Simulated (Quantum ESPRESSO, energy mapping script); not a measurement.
Entries from a set of simulations; values are calculated unless marked as measured.

```xyz
10
Lattice="-2.351 4.072 0.000 -4.702 0.000 0.000 -2.351 1.357 4.910" Properties=species:S:1:pos:R:3 pbc="T T T" subject="FeBO3: J from the energies of magnetic orders (isotropic strain to volume × 1.05)" method="PBE with U = 4.5 eV on Fe d, ortho-atomic projectors, GBRV potentials (and 2 further levels or steps)" program="Quantum ESPRESSO 7.5 and energy mapping script 1" settings_of_one_run="cutoff 612.26 eV, 6×6×6 k-mesh, Fermi-Dirac occupations, smearing width 0.05 eV, collinear spin, GBRV 1.5 ultrasoft, starting moments 4 -4 0 0 0 0 0 0 0 0 μB" notes="Level: PBE with U = 4.5 eV on Fe d, ortho-atomic projectors, Quantum ESPRESSO with GBRV potentials. Isotropic strain to volume × 1.05. The state is antiferromagnetic; only a few collinear orders were tried. Couplings are for E = −Σ J e·e over ordered pairs of unit vectors." lowest_order_tried="compensated +− in cell A" largest_fitted_value_a_combination_of_shells_fe_fe_at_3p66_a="-9.14 meV" ordering_temperature_mean_field="398 K" heat_capacity_peak_monte_carlo="265 K"
Fe    0.000    0.000    0.000
Fe   -4.702    2.715    2.455
B    -7.053    4.072    3.683
B    -2.351    1.357    1.228
O    -5.651    4.072    3.683
O    -5.403    1.214    3.683
O    -3.052    2.858    3.683
O    -3.753    1.357    1.228
O    -4.001    4.215    1.228
O    -6.352    2.571    1.228
```

```xyz
10
Lattice="-2.313 4.006 0.000 -4.626 0.000 0.000 -2.313 1.335 4.831" Properties=species:S:1:pos:R:3 pbc="T T T" subject="FeBO3: energy mapping under PBE+U (4.5 eV), QE, GBRV" method="PBE with U = 4.5 eV on Fe d, ortho-atomic projectors, GBRV potentials (and 2 further levels or steps)" program="Quantum ESPRESSO 7.5 and energy mapping script 1" settings_of_one_run="cutoff 612.26 eV, 6×6×6 k-mesh, Fermi-Dirac occupations, smearing width 0.05 eV, collinear spin, GBRV 1.5 ultrasoft, starting moments 4 -4 0 0 0 0 0 0 0 0 μB" notes="Level: PBE with U = 4.5 eV on Fe d, ortho-atomic projectors, Quantum ESPRESSO with GBRV potentials. Isotropic strain to volume × 1. The state is antiferromagnetic; only a few collinear orders were tried. Couplings are for E = −Σ J e·e over ordered pairs of unit vectors. The classical value and the one scaled by (S+1)/S differ by a factor of 1.4, so closeness of either to the measured temperature is partly a matter of convention." lowest_order_tried="compensated +− in cell A" largest_fitted_value_a_combination_of_shells_fe_fe_at_3p60_a="-10.3 meV" ordering_temperature_mean_field="447 K" heat_capacity_peak_monte_carlo="298 K"
Fe    0.000    0.000    0.000
Fe   -4.626    2.671    2.416
B    -6.939    4.006    3.623
B    -2.313    1.335    1.208
O    -5.560    4.006    3.623
O    -5.316    1.194    3.623
O    -3.003    2.812    3.623
O    -3.692    1.335    1.208
O    -3.936    4.147    1.208
O    -6.249    2.530    1.208
```

Measured cost of this study's runs, whether or not they are used above (Quantum ESPRESSO's pw.x, SCF, PBE+U, spin-polarised, FeBO3, cutoff 612.3 eV), all on 16 MPI ranks of Arm Neoverse V2, shared host:

| atoms | k-mesh | runs | wall time |
| --- | --- | --- | --- |
| 10 | 6×6×6 | 5 | 19 to 24 s each |
| 20 | 5×4×3 | 6 | 59 to 90 s each |
| 20 | 5×5×3 | 4 | 61 s to 1.9 min each |

[Logs and program files are shortened in this print: banners, set-up blocks, solver, clock and traceback lines can be left out without a mark of their own.]

[Logs are printed without paths, hosts, clocks, repeated set-up lines and the standing remarks that a program may print on its own settings, such as how far it seeks lower states.]

[Hosts, paths, dates, database ids (printed as entryN), source tags and the programs' standing remarks are cut or masked in the printed files.]

[Where a cell is said to come from a database of computed structures, the database is the Materials Project.]
